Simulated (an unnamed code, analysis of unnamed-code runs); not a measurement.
# BaPdF4 (I4/mcm), nudged elastic band: Ba_i by the interstitialcy path (q = +2), part 2 of 4

Wanted: path and barrier of a jump of Ba in BaPdF4 (I4/mcm) at charge +2. The case: Ba_i by the interstitialcy path, in a cell of 48 host atoms with 1 Ba put in.

unnamed code; plane-wave PAW DFT, PBEsol; nudged elastic band between two relaxed defect structures at fixed charge in a uniform background.

So far: The structure; Relaxation of the start point, charge +2.

## Step 3: Relaxation of the end point, charge +2

Level of this step: plane-wave PAW DFT, PBEsol; relaxation of all atoms of a defect supercell at fixed charge in a uniform background (unnamed code).

The end point is relaxed in the same cell and settings, so that the two energies compare.

qp2.end/input.yaml reads:

```yaml
crystal:
  lattice:
    - [6.15406129, 6.15406129, 0.0]
    - [-6.15406129, 6.15406129, 0.0]
    - [0.0, 0.0, 10.76708783]
  atoms:
    - { symbol: Ba, position: [-0.0432, -0.0912, 0.5] }
    - { symbol: Ba, position: [0.0, 0.5, 0.25] }
[... 7 atom lines left out ...]
    - { symbol: Pd, position: [0.25, 0.75, 0.0] }
    - { symbol: Pd, position: [0.75, 0.25, 0.0] }
[... 1 atom line left out ...]
    - { symbol: Pd, position: [0.25, 0.25, 0.0] }
[... 3 atom lines left out ...]
    - { symbol: F, position: [0.08908029, 0.25, 0.12871657] }
[... 3 atom lines left out ...]
    - { symbol: F, position: [0.08908029, 0.25, 0.87128343] }
[... 6 atom lines left out ...]
    - { symbol: F, position: [0.91091971, 0.75, 0.87128343] }
[... 1 atom line left out ...]
    - { symbol: F, position: [0.25, 0.91091971, 0.87128343] }
[... 4 atom lines left out ...]
    - { symbol: F, position: [0.91091971, 0.25, 0.62871657] }
[... 2 atom lines left out ...]
    - { symbol: F, position: [0.25, 0.91091971, 0.12871657] }
[... 2 atom lines left out ...]
    - { symbol: F, position: [0.25, 0.08908029, 0.62871657] }
[... 5 atom lines left out ...]
    - { symbol: F, position: [0.75, 0.08908029, 0.87128343] }
[... 1 atom line left out ...]
    - { symbol: Ba, position: [0.0, 0.0, 0.75] }
total_charge: 2
basis:
  ecutwfc: 420
  xc_grid: 2
hamiltonian:
  xc: pbesol
kpoints:
  mp_grid: { grid: [1, 1, 1] }
scf:
  occupations: { method: fermi_dirac, width: 0.01 }
  max_iter: 60
output:
  forces: true
relax:
  f_tol: 0.015
  max_steps: 70
  random_displacement: { amplitude: 0.03, seed: 5714 }
```

On the command line:

```
> dft run input.yaml --threads 4 --pin off --max-ram 7536MiB --backend cpu --events-out ev --progress --plain --runs-dir out
```

Numbers of over 12 decimals in the logs are rounded to 6 here.

The log of the run:

```text
[...]
Crystal: 49 atoms, lattice volume = 815.552 Å³
Basis set: ecut = 420 eV, 15979 PW (Γ), exchange–correlation on 120×120×144 points (8 copies of the dense FFT grid, shifted against one another)
Bands: 277, of which v1, the nominal top of the filled ones, is band 228 counted from 1 (227 counted from 0)
Symmetry: 1 space group operations
k-points: 1
[...]
SCF iter   1: F=—  HF=-133677.020445 eV  |F-HF|=—  |Δ(HF+E_count)|=         —  Δρ=1.29e-2  dr2=1.49e0  ethr=1.77e-3  ⟨swp⟩=5.0  Hψ=1179  notcnv=0  defer=35
[...]
SCF iter  43: F=-133676.682989 eV  HF=-133676.682993 eV  |F-HF|=3.75e-6  |Δ(HF+E_count)|=   9.20e-7  Δρ=2.28e-5  dr2=4.47e-6  ethr=1.23e-9  ⟨swp⟩=4.0  Hψ=781  notcnv=0
SCF 1 converged in 43 iterations: F = -133676.682989 eV  dr2 = 4.47e-6
[...]
F+E_penalty+E_count = -133682.45050386 eV   max|allowed force component| = 8.158e-3 eV/Å
  atoms:
    - { symbol: Ba, position: [-0.000967, -0.002220, 0.499886] }
    - { symbol: Ba, position: [-0.000932, 0.498126, 0.254744] }
[...]
- { symbol: Pd, position: [0.254105, 0.742108, -0.000108] }
[...]
- { symbol: Pd, position: [0.255087, 0.253157, -0.000108] }
[...]
- { symbol: F, position: [0.092761, 0.261693, 0.126892] }
[...]
- { symbol: F, position: [0.092553, 0.261750, 0.873068] }
    [... 6 atoms left out ...]
    - { symbol: F, position: [0.905743, 0.734888, 0.872994] }
    [... 1 atom left out ...]
    - { symbol: F, position: [0.262535, 0.904429, 0.872875] }
    [... 7 atoms left out ...]
    - { symbol: F, position: [0.262508, 0.904649, 0.126737] }
    [... 2 atoms left out ...]
    - { symbol: F, position: [0.232364, 0.096206, 0.631407] }
    [... 5 atoms left out ...]
    - { symbol: F, position: [0.735695, 0.091566, 0.872976] }
    [... 1 atom left out ...]
    - { symbol: Ba, position: [-0.000767, -0.001670, 0.809806] }
[key lines of the parts left out:]
SCF converged after 7 iterations
Free energy (F): -133682.450504 eV
Fermi energy:    7.253961 eV
```

Run time: 50 s. Hardware: 4 threads of Arm Neoverse V2, shared host; peak memory 1 GiB; 3.1 min of CPU time.

Step by step:

```csv
step,energy less that of the first step (eV),largest force component (eV/Å)
1,0.0000,7.3665
2,-3.1051,3.6606
3,-4.5697,1.8820
4,-5.2801,0.9346
5,-5.7031,0.2982
6,-5.7666,0.0342
7,-5.7675,0.0082
```

The atoms that moved most (Å, from the sites as typed, ahead of the random displacement):

```csv
atom,dx,dy,dz,length
Ba1,-0.288,0.808,0.000,0.858
Ba5,0.005,-0.015,-0.646,0.646
Ba49,0.005,-0.014,0.645,0.645
F27,0.053,-0.176,-0.030,0.187
F35,0.053,-0.176,0.030,0.186
F32,0.164,0.027,-0.030,0.169
F40,0.164,0.028,0.030,0.169
F41,-0.153,-0.064,0.030,0.169
```

Neighbours of Ba49 at the end:

```csv
atom,distance (Å)
F21,2.526
F30,2.526
F47,2.526
F28,2.526
F41,2.921
F35,2.921
F40,2.926
F18,2.926
```

This step gave:

```
free energy                                                                                       : -133682.4505 eV
largest move from the ideal geometry of this structure, a common shift of the far atoms taken out : 0.8764 Å
```

The relaxation gained 5.768 eV and ended with a largest force component of 0.0082 eV/Å. The end lies within 1 meV of the start.

[end of part 2 of 4]

[Logs are printed without paths, hosts, clocks, repeated set-up lines and the standing remarks that a program may print on its own settings, such as how far it seeks lower states.]

[Hosts, paths, dates, database ids (printed as entryN), source tags and the programs' standing remarks are cut or masked in the printed files.]
